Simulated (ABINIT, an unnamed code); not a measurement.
# Internal strain, the piezoelectric constant e₁₄ and shear-wave coupling in zinc-blende boron phosphide

Boron phosphide is a stiff, almost non-polar semiconductor. Its zinc-blende lattice has no centre of inversion, so a shear polarises it. The size of this effect decides whether the crystal could serve as a transducer and how strongly acoustic waves scatter its carriers through their electric fields. We trace the polarisation to the shift of one sublattice against the other.

## Energy of a sheared cell

Let $\varepsilon_4$ be the engineering shear in the $yz$ plane. By symmetry the sublattices then shift against each other along $x$, by an amount $\delta$. We count $\delta$ positive in the sense that undoes the changes of bond length, and write

$$\delta=\zeta\,\frac{a}{4}\,\varepsilon_4 .$$

At $\zeta=0$ the ions follow the uniform strain; at $\zeta=1$ all four bonds keep equal lengths. For small strains we keep only quadratic terms in the energy of a cell of volume $\Omega=a^3/4$:

$$U=\tfrac12\Omega C_{44}^0\varepsilon_4^2-\Lambda\delta\varepsilon_4+\tfrac12\Phi\delta^2,\qquad \Phi=\mu\omega_T^2 .$$

Here $\mu$ is the reduced mass and $\omega_T$ the transverse optical frequency, which belongs to zero macroscopic field. If the strain varies slowly enough for the ions to stay at the minimum, $\delta=\Lambda\varepsilon_4/\Phi$ and

$$C_{44}=C_{44}^0-\frac{\Phi}{\Omega}\left(\frac{\zeta a}{4}\right)^2 .$$

The softening of the shear constant therefore gives $\zeta$.

## Charge carried by the shift

A field $E$ displaces the sublattices by $Z^*eE/\Phi$. The resulting dipole per volume gives

$$\varepsilon_s-\varepsilon_\infty=\frac{Z^{*2}e^2}{\varepsilon_0\Phi\Omega}.$$

The same Born charge, carried through $\delta$, adds an ionic part to the clamped-ion constant:

$$e_{14}=e_{14}^0+s\,\frac{|Z^*|e\,\zeta a}{4\Omega}=e_{14}^0+s\,\frac{|Z^*|e\,\zeta}{a^2}.$$

The dielectric constants fix only the size of $Z^*$. The sign $s$ has to come from the full calculation.

## Keating's estimate of ζ

Keating's model keeps a bond-stretching constant $\alpha$ and a bond-bending constant $\beta$, both scaled here to units of pressure. Its energy density under the shear is

$$\tfrac12\left[\alpha(1-\zeta)^2+\beta(1+\zeta)^2\right]\varepsilon_4^2 ,$$

with its minimum at $\zeta_K=(\alpha-\beta)/(\alpha+\beta)$. In the same scale the model has $C_{11}=\alpha+3\beta$ and $C_{12}=\alpha-\beta$, so that

$$\zeta_K=\frac{2C_{12}}{C_{11}+C_{12}} .$$

The term in $\zeta^2$ also fixes the model's optical force constant, $\Phi_K=4a(\alpha+\beta)=2a(C_{11}+C_{12})$.

## Strain coefficient and coupling

At zero field, a shear stress produces the strain per unit stress $1/C_{44}$, hence $d_{14}=e_{14}/C_{44}$.

A shear wave along [110], polarised along [001], has a polarisation $e_{14}$ times its strain along the direction of travel. Without free charge this sets up an opposing field, which raises the stiffness from $C_{44}$ to $C_{44}(1+K^2)$, with

$$K^2=\frac{e_{14}^2}{\varepsilon_0\varepsilon_sC_{44}} .$$

## The numbers for BP

The material constants are computed in the local density approximation (LDA). Starting structures of one or more of the runs came from the Crystallography Open Database.

| quantity | symbol | value | unit | origin |
| --- | --- | --- | --- | --- |
| cubic lattice constant | $a$ | 4.487 | Å | computed [1] |
| elastic constant C₁₁ | $C_{11}$ | 358.5 | GPa | computed [1] |
| elastic constant C₁₂ | $C_{12}$ | 82.85 | GPa | computed [1] |
| C₄₄ with relaxed ions, at zero field | $C_{44}$ | 195.5 | GPa | computed [1] |
| C₄₄ with clamped ions | $C_{44}^0$ | 219.2 | GPa | computed [1] |
| transverse optical frequency | $\tilde\nu_T$ | 821.1 | cm⁻¹ | computed [1] |
| electronic dielectric constant | $\varepsilon_\infty$ | 9.135 | – | computed [1] |
| static dielectric constant at fixed strain | $\varepsilon_s$ | 9.302 | – | computed [1] |
| clamped-ion piezoelectric constant, in the axes of the run | $e_{14}^0$ | 0.07640 | C/m² | computed [1] |
| mass of B | $M_1$ | 10.810 | u | tabulated atomic mass (natural abundance) |
| mass of P | $M_2$ | 30.974 | u | tabulated atomic mass (natural abundance) |
| sign of the ionic part in these axes (set by which sublattice sits at a/4 (1,1,1) and by the sign of its Born charge) | $s$ | −1 | – | computed [1] |

[1] Computed: ABINIT 10.8.3, DFT LDA, scalar-relativistic, plane waves, PseudoDojo norm-conserving pseudopotentials.

Constants: $u$ = 1.6605×10⁻²⁷ kg; $c$ = 2.9979×10⁸ m/s; $e$ = 1.6022×10⁻¹⁹ C; $\varepsilon_0$ = 8.8542×10⁻¹² F/m.

The runs behind the computed values (settings):

| task | program | k mesh | cutoff | occupations | volume an atom (Å³) |
| --- | --- | --- | --- | --- | --- |
| zone-centre analysis | ABINIT | 8×8×8 | 42 Ha | fixed | 11.294 |

**Cell volume.**

$$\Omega=\frac{(4.487\ \text{Å})^3}{4}=22.58\ \text{Å}^3=22.58\times10^{-30}\ \text{m}^3$$

**Optical force constant.** The wavenumber is multiplied by 100 to convert cm⁻¹ to m⁻¹:

$$\omega_T=2\pi(2.9979\times10^8)(100\times821.1)=1.547\times10^{14}\ \text{s}^{-1}$$

$$\Phi=\frac{10.810\times30.974}{10.810+30.974}\,(1.6605\times10^{-27})\,\omega_T^2=318.3\ \text{N/m}$$

**Born charge.**

$$|Z^*|=\frac{\sqrt{(9.302-9.135)(8.8542\times10^{-12})(318.3)(22.58\times10^{-30})}}{1.6022\times10^{-19}}=0.643$$

This is in units of $e$.

**Internal strain from the shear constants.**

$$\zeta=\frac{4}{4.487\times10^{-10}}\sqrt{\frac{(219.2-195.5)\times10^9\times22.58\times10^{-30}}{318.3}}=0.366$$

The sublattices thus make about a third of the shift that would keep the bonds equal.

**Internal strain by Keating's model.**

$$\zeta_K=\frac{2\times82.85}{358.5+82.85}=0.375$$

**Piezoelectric constant.** In the axes of the run $s=-1$:

$$e_{14}=0.07640-\frac{0.643\,(1.6022\times10^{-19})\,0.366}{(4.487\times10^{-10})^2}=-0.111\ \text{C/m}^2$$

The ionic part is the difference, $-0.111-0.076=-0.187$ C/m². With Keating's value instead,

$$e_{14}^K=0.07640-\frac{0.643\,(1.6022\times10^{-19})\,0.375}{(4.487\times10^{-10})^2}=-0.115\ \text{C/m}^2$$

**Strain coefficient.** Since 1 C/N is the same unit as 1 m/V,

$$d_{14}=\frac{-0.111}{195.5\times10^9}\ \text{m/V}=-0.568\ \text{pm/V}$$

**Coupling.**

$$K^2=\frac{(-0.111)^2}{(8.8542\times10^{-12})(9.302)(195.5\times10^9)}=0.077\,\%$$

| step | symbol | value | unit |
| --- | --- | --- | --- |
| volume of the primitive cell | $\Omega$ | 22.58 | Å³ |
| optical force constant μω_T² | $\Phi$ | 318.3 | N/m |
| size of the Born charge | $∣Z^*∣$ | 0.643 | e |
| internal-strain parameter from the two shear constants | $\zeta$ | 0.366 | – |
| internal-strain parameter by Keating's model | $\zeta_K$ | 0.375 | – |
| piezoelectric constant with the first value | $e_{14}$ | −0.111 | C/m² |
| piezoelectric constant with Keating's value | $e_{14}^K$ | −0.115 | C/m² |
| strain coefficient | $d_{14}$ | −0.568 | pm/V |
| electromechanical coupling | $K^2$ | 0.077 | % |

| quantity | estimate | reference | unit | estimate less reference |
| --- | --- | --- | --- | --- |
| e₁₄ with ζ from the shear constants, against the relaxed-ion tensor of the full response calculation | −0.111 | −0.111 (a) | C/m² | 0 |
| e₁₄ with Keating's ζ, against the same | −0.115 | −0.111 (a) | C/m² | −0.0040 |
| Keating's ζ, against the value from the shear constants | 0.375 | 0.366 (a) | – | +0.0090 (+2.5 %) |

(a) Full calculation, as in [1].

## What the comparison shows

The reference is the relaxed-ion response calculation at the same LDA level, not a measurement. The first line agrees to the digits printed, as it should: the shear constants and the full tensor contain the same internal-strain response. It confirms the formula and its prefactors, but does not test the LDA values against nature.

Keating's $\zeta_K$ is an independent route, and its 2.5 % excess is a closer hit than the model has earned. With the elastic constants above, $\Phi_K$ comes to roughly 400 N/m, about a quarter above the $\Phi$ of the full calculation. Since $\zeta=4\Lambda/(a\Phi)$, the model's $\Lambda$ must be too large by a similar fraction, and the two errors nearly cancel. A likely cause, conjectured here, is that forces beyond the model's short-range springs act differently on optical shifts and on elastic strains.

The clamped-ion and ionic parts oppose each other, which enlarges errors: one per cent in $\zeta$ or $|Z^*|$ moves $e_{14}$ by about 1.7 per cent, and $K^2$ by twice that. This accounts for the second line of the comparison. The ionic part would have to shrink by about 60 per cent before $e_{14}$ changed sign, so in BP the dominance of the ionic part is secure against errors of ordinary size. The overall minus sign depends on the choice of axes; inverting them reverses both parts together.

For a transducer the answer is discouraging: the electric field stiffens this shear wave by less than one part in a thousand. For the same reason, piezoelectric scattering of carriers should be weak.

## Range of validity

- **Strain:** the linear constants hold for small strains. At the few per cent met in quantum dots, second-order piezoelectric terms must be added.
- **Frequency and size:** the wave must be slow compared with the optical vibration and long compared with the cell. Well above the optical frequency the ions cannot follow, and $e_{14}^0$ takes over. In structures a few cells thick, surfaces require an atomistic calculation.
- **Temperature:** the values describe a static lattice. When thermal expansion and anharmonic motion become appreciable, temperature-dependent elastic constants, frequencies and charges are needed.
- **Doping:** $K^2$ assumes an insulating crystal. BP has an indirect gap wide enough that carriers at room temperature come mainly from dopants and defects. If they can rearrange within a period and over less than a wavelength, they screen the field and the stiffness returns to $C_{44}$.
- **Coupling:** $d_{14}$ applies to a free crystal at zero field, and $K^2$ to the stated bulk wave. Other directions, clamped plates and surface waves require the full piezoelectric equations with their own boundary conditions.

Measured cost of this study's runs, whether or not they are used above (LDA, BP, 2 atoms), on shared hosts:

| program | run | k-mesh | cutoff | hardware | wall time |
| --- | --- | --- | --- | --- | --- |
| unnamed code | SCF | 6×6×6 | 1142.9 eV | 4 threads of Intel Xeon at 2.70GHz | 1.4 s |
| unnamed code | cell relaxation | 10×10×10 | 1142.9 eV | 4 threads of Intel Xeon at 2.70GHz | 8.3 s |
| unnamed code | DFPT phonons | 12×12×12 | 1142.9 eV | 4 threads of Intel Xeon at 2.70GHz | 24 s |
| unnamed code | elastic constants | 12×12×12 | 1142.9 eV | 4 threads of Intel Xeon at 2.70GHz | 49 s |

Each time is that of one step. Some steps read the files of earlier runs, which need not all be listed here.
